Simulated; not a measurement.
# How KI (Fm-3m) expands on warming, part 2 of 5

How much does KI expand with temperature?

Measurements to reproduce:
- volume expansion coefficient 113.7 1e-6/K near room temperature (given in “Descriptors for thermal expansion in solids”, 2017, arXiv:1701.03966)

DFT LDA, scalar-relativistic, plane waves, PAW.

So far. Step 2 (A first coarse run): The start is under -1.3 GPa at this level and looks like an insulator or semiconductor on this mesh.

## 4. A second relaxation

The relaxation is run once more from where the first one ended, as the script does after a large change of volume or of the gap, with mesh and occupations reviewed.

The input, input.yaml:

```yaml
crystal:
  lattice:
    - [0.0, 3.4114960201, 3.4114960201]
    - [3.4114960201, 0.0, 3.4114960201]
    - [3.4114960201, 3.4114960201, 0.0]
  atoms:
    - { symbol: K, position: [0.0, 0.0, 0.0] }
    - { symbol: I, position: [0.5, 0.5, 0.5] }
kpoints:
  mp_grid: { grid: [6, 6, 6] }
hamiltonian:
  xc: lda
scf:
  occupations: { method: gaussian, width: 0.02 }
output:
  forces: true
  stress: true
  eigenvalues: true
  write_density: true
  write_potential: true
  elf: true
  volumetric_format: npy
relax:
  adjacent_minimum: "off"
  f_tol: 0.005
  max_steps: 80
  cell: { stress_tol: 0.05 }
```

Command:

```
$ dft run input.yaml --threads 4 --pin off --max-ram 16384MiB --backend cpu --events-out ev --progress --plain --runs-dir out
```

Numbers of over 12 decimals in the logs are rounded to 6 here.

Output:

```text
[...]
Crystal: 2 atoms, lattice volume = 79.408 Å³
Basis set: ecut = 420 eV, 1471 PW (Γ)
Bands: 17, of which v1, the nominal top of the filled ones, is band 13 counted from 1 (12 counted from 0)
Symmetry: 48 space group operations
[...]
k-points: 16 of 216
[...]
SCF iter   1: F=—  HF=-8855.100035 eV  |F-HF|=—  |Δ(HF+E_count)|=         —  Δρ=4.66e-3  dr2=8.17e-3  ethr=1.77e-3  ⟨swp⟩=7.2  Hψ=1632  notcnv=0
[...]
SCF iter   6: F=-8855.097118 eV  HF=-8855.097118 eV  |F-HF|=1.67e-10  |Δ(HF+E_count)|=   1.81e-8  Δρ=2.01e-6  dr2=9.25e-10  ethr=1.98e-10  ⟨swp⟩=6.9  Hψ=1906  notcnv=0
SCF 1 converged in 6 iterations: F = -8855.097118 eV  dr2 = 9.25e-10
[...]
relax step   1: F+E_penalty+E_count = -8855.09711844 eV  Δ(F+E_penalty+E_count) = +0.000e0 eV  max|allowed force component| = 3.941e-29 eV/Å  Δτ_max = 0.0000 Å  P = -0.038 GPa  Ω = 79.408 Å³  (6 SCF iters, dr2 threshold 1.00e-7 eV, accepted)
[...]
SCF iter   1: F=—  HF=-8855.097122 eV  |F-HF|=—  |Δ(HF+E_count)|=         —  Δρ=2.32e-6  dr2=1.25e-9  ethr=6.99e-7  ⟨swp⟩=3.0  Hψ=2334  notcnv=0
eigensolver tolerance schedule: the retry pair's looser diagonalisation over-reported the residual by 145299.34 of it (diagonalisation noise at an unbounded share of the residual, at the tolerance the schedule requests for it); recorded, not acted on — ethr = c·dr2/N_el stays at c = 1.0e-1
[...]
SCF iter   2: F=—  HF=-8855.097118 eV  |F-HF|=—  |Δ(HF+E_count)|=   3.70e-6  Δρ=9.19e-7  dr2=6.96e-10  ethr=4.81e-12  ⟨swp⟩=3.5  Hψ=720  notcnv=0
[...]
SCF iter   4: F=-8855.097118 eV  HF=-8855.097118 eV  |F-HF|=1.82e-12  |Δ(HF+E_count)|=  4.00e-11  Δρ=1.06e-7  dr2=4.71e-12  ethr=1.00e-12  ⟨swp⟩=7.1  Hψ=1408  notcnv=0
SCF 2 converged in 4 iterations: F = -8855.097118 eV  dr2 = 4.71e-12
relax step   2: F+E_penalty+E_count = -8855.09711844 eV  Δ(F+E_penalty+E_count) = -7.822e-11 eV  max|allowed force component| = 4.372e-29 eV/Å  Δτ_max = 0.0000 Å  P = -0.038 GPa  Ω = 79.408 Å³  stress off target by 3.84e-2 GPa  SCF on the basis re-selected at this cell (its energy is not comparable with the rows above)  (4 SCF iters)
basis re-selected at this cell: Δ(F+E_penalty+E_count) = -7.822e-11 eV, ΔP = -0.000 GPa vs the last step (what re-selecting the basis moved, of the pressure what is left beyond the Pulay correction that the steps carried, after the strain that the cell walked since its last selection, with what the two solves' SCF thresholds leave and, on support functions, any second-order correction that the steps lacked; it is no  [...]
SCF converged after 4 iterations
Free energy (F): -8855.097118 eV
[...]
Internal energy: -8855.097118 eV  (E = F + TS)
E sigma→0 (E₀):  -8855.097118 eV
Fermi energy:    4.810174 eV
[...]
--- Stress (GPa, compression-positive) ---
       -0.038389       0.000000       0.000000
        0.000000      -0.038389      -0.000000
        0.000000       0.000000      -0.038389
  P = ⅓ Tr σ = -0.0384 GPa (-0.384 kbar)
--- Band table (eV; the first three rows and the last of 16) ---
  k-point 0: bands = [... 9 lower, -7.9116, 2.8787, 2.8787, 2.8787, 6.7415, 9.1180, 9.1180, 9.1180]
  k-point 1: bands = [... 9 lower, -7.7683, 2.3414, 2.7541, 2.7541, 7.4447, 9.0654, 9.4424, 9.4424]
  k-point 2: bands = [... 9 lower, -7.5280, 1.5541, 2.5282, 2.5282, 8.1001, 9.9320, 10.2473, 10.2473]
  k-point 15: bands = [... 9 lower, -7.6210, 1.8190, 2.1883, 2.1888, 8.2396, 9.3052, 10.2348, 11.3240]
--- Relaxed structure (1 steps of the walk, 1 accepted, 1 SCFs on fresh bases) ---
[...]
cell:  # Å, volume = 79.4081 Å³
    - [0.0, 3.4114960201, 3.4114960201]
    - [3.4114960201, 0.0, 3.4114960201]
    - [3.4114960201, 3.4114960201, 0.0]
  atoms:
    - { symbol: K, position: [0.0, 0.0, 0.0] }
    - { symbol: I, position: [0.5, 0.5, 0.5] }
```

The job ended after 0.84 s (4 threads of Intel Xeon Platinum 8488C (Sapphire Rapids), shared host; peak memory 0.41 GiB).

Little changed from the start: no atom moved by 0.005 Å and no cell edge by 0.1 %.

Electrostatic potential energy in the ac plane of the conventional cell at fractional y = 0.000, with atoms of K and I within 0.2 Å of it. With pseudopotentials it is smooth inside the atoms' cores, unlike the true potential.

Ten even steps from '0' (-38 eV) to '9' (8 eV), each cell a mean:
```
0158998579956999730
2479998656557999863
7899999876679999987
9999999998999999999
9999999999999999999
9999999999999999999
6789999987789999976
6568999742368999755
9758998510037999659
9857998500027998669
8658998620148999757
5579999865579999865
7899999988899999988
9999999999999999999
9999999999999999999
8899999987889999998
5689999755568999975
0268998568757999841
0058997589966999720
```
Columns run along a (6.8 Å; values clipped at the 3rd and 97th percentile), rows up along c (6.8 Å), edges of the conventional cell, whose origin can differ from the input's. Atoms in or near the plane, at fractional coordinates: K at (0.00, 0.00), K at (0.50, 0.50), I at (0.50, 0.00), I at (0.00, 0.50).

ELF in the ac plane of the conventional cell at fractional y = 0.000, with atoms of K and I within 0.2 Å of it. It is the smooth field of the valence electrons, not physical close to the nuclei.

Values, 10 rows by 16 columns, each cell a mean:
```
0.81 0.83 0.49 0.09 0.47 0.74 0.61 0.40 0.37 0.54 0.71 0.65 0.16 0.27 0.76 0.82
0.42 0.29 0.09 0.04 0.29 0.64 0.72 0.71 0.70 0.72 0.70 0.44 0.09 0.05 0.22 0.39
0.42 0.40 0.31 0.13 0.06 0.14 0.22 0.26 0.26 0.24 0.17 0.07 0.07 0.24 0.37 0.41
0.66 0.70 0.73 0.53 0.11 0.07 0.36 0.58 0.61 0.47 0.17 0.05 0.35 0.71 0.73 0.67
0.32 0.48 0.69 0.66 0.16 0.31 0.81 0.81 0.75 0.84 0.55 0.10 0.48 0.73 0.58 0.34
0.37 0.54 0.71 0.65 0.16 0.27 0.76 0.82 0.81 0.83 0.49 0.09 0.47 0.74 0.61 0.40
0.70 0.72 0.70 0.44 0.09 0.05 0.22 0.39 0.42 0.29 0.09 0.04 0.29 0.64 0.72 0.71
0.26 0.24 0.17 0.07 0.07 0.24 0.37 0.41 0.42 0.40 0.31 0.13 0.06 0.14 0.22 0.26
0.61 0.47 0.17 0.05 0.35 0.71 0.73 0.67 0.66 0.70 0.73 0.53 0.11 0.07 0.36 0.58
0.75 0.84 0.55 0.10 0.48 0.73 0.58 0.34 0.32 0.48 0.69 0.66 0.16 0.31 0.81 0.81
```
Columns run along a (6.8 Å), rows up along c (6.8 Å), edges of the conventional cell, whose origin can differ from the input's. Atoms in or near the plane, at fractional coordinates: K at (0.00, 0.00), K at (0.50, 0.50), I at (0.50, 0.00), I at (0.00, 0.50).

Valence density in the ac plane of the conventional cell at fractional y = 0.000, with atoms of K and I within 0.2 Å of it. It is the smooth field of the valence electrons, not physical close to the nuclei.

Ten steps, logarithmic in the rise over the least value, from '0' (0 e/Å³) to '9' (17 e/Å³), each cell a mean:
```
6641012479863100256
5420002356642100135
3210001233321000012
0000000112110000000
0000000000000000000
1110000000000000011
3321000122210000123
6531000245531001246
9742101466652001368
9842101467652002369
8632101356642001357
4321000134421001234
2210000011100000122
1100000000000000001
0000000011100000000
1100000122211000001
4310001234432100124
6531012368753100246
7641012489963100356
```
Columns run along a (6.8 Å), rows up along c (6.8 Å), edges of the conventional cell, whose origin can differ from the input's. Atoms in or near the plane, at fractional coordinates: K at (0.00, 0.00), K at (0.50, 0.50), I at (0.50, 0.00), I at (0.00, 0.50).

## 5. Tight relaxation

The thresholds are tightened for a last relaxation ahead of the phonons, and where mesh or smearing change with them the cell follows.

input.yaml, the sections that differ from step 4:

```yaml
kpoints:
  mp_grid: { grid: [8, 8, 8] }
scf:
  occupations: { method: fixed }
output:
  forces: true
  stress: true
  eigenvalues: true
relax:
  adjacent_minimum: "off"
  f_tol: 0.001
  max_steps: 60
  cell: { stress_tol: 0.01 }
# crystal, hamiltonian: as in step 4
```

Output:

```text
[...]
Crystal: 2 atoms, lattice volume = 79.408 Å³
Basis set: ecut = 420 eV, 1471 PW (Γ)
Bands: 17, of which v1, the nominal top of the filled ones, is band 13 counted from 1 (12 counted from 0)
Symmetry: 48 space group operations
[...]
k-points: 29 of 512
[...]
k-point 28: bands = [... 9 lower, -7.5696, 2.0063, 2.0063, 2.1291, 9.1790, 9.1790, 9.5838, 11.2370]
--- Relaxed structure (3 steps of the walk, 3 accepted, 1 SCFs on fresh bases) ---
[...]
cell:  # Å, volume = 79.2141 Å³
    - [0, 3.408716, 3.408716]
    - [3.408716, 0, 3.408716]
    - [3.408716, 3.408716, 0]
  atoms:
    - { symbol: K, position: [0, 0, 0] }
    - { symbol: I, position: [0.5, 0.5, 0.5] }
[key lines of the parts left out:]
SCF converged after 5 iterations
Free energy (F): -8855.097171 eV
Fermi energy:    2.900636 eV
P = ⅓ Tr σ = 0.0002 GPa (0.002 kbar)
```

Wall time 2 s (4 threads); peak memory 0.43 GiB.

Little changed from the start: no atom moved by 0.005 Å and no cell edge by 0.1 %.

Numbers from this step:

```
pressure          : 2.00e-4 GPa
gap on the k-mesh : 3.869 eV
volume per atom   : 39.61 Å³
```

The residual pressure is 2.0e-4 GPa, small enough for phonons.

(Continued in part 3 of 5.)

[Logs are printed without paths, hosts, clocks, repeated set-up lines and the standing remarks that a program may print on its own settings, such as how far it seeks lower states.]

[Hosts, paths, dates, database ids (printed as entryN), source tags and the programs' standing remarks are cut or masked in the printed files.]

[A step with changed settings may run another functional than the one named; its input shows which.]
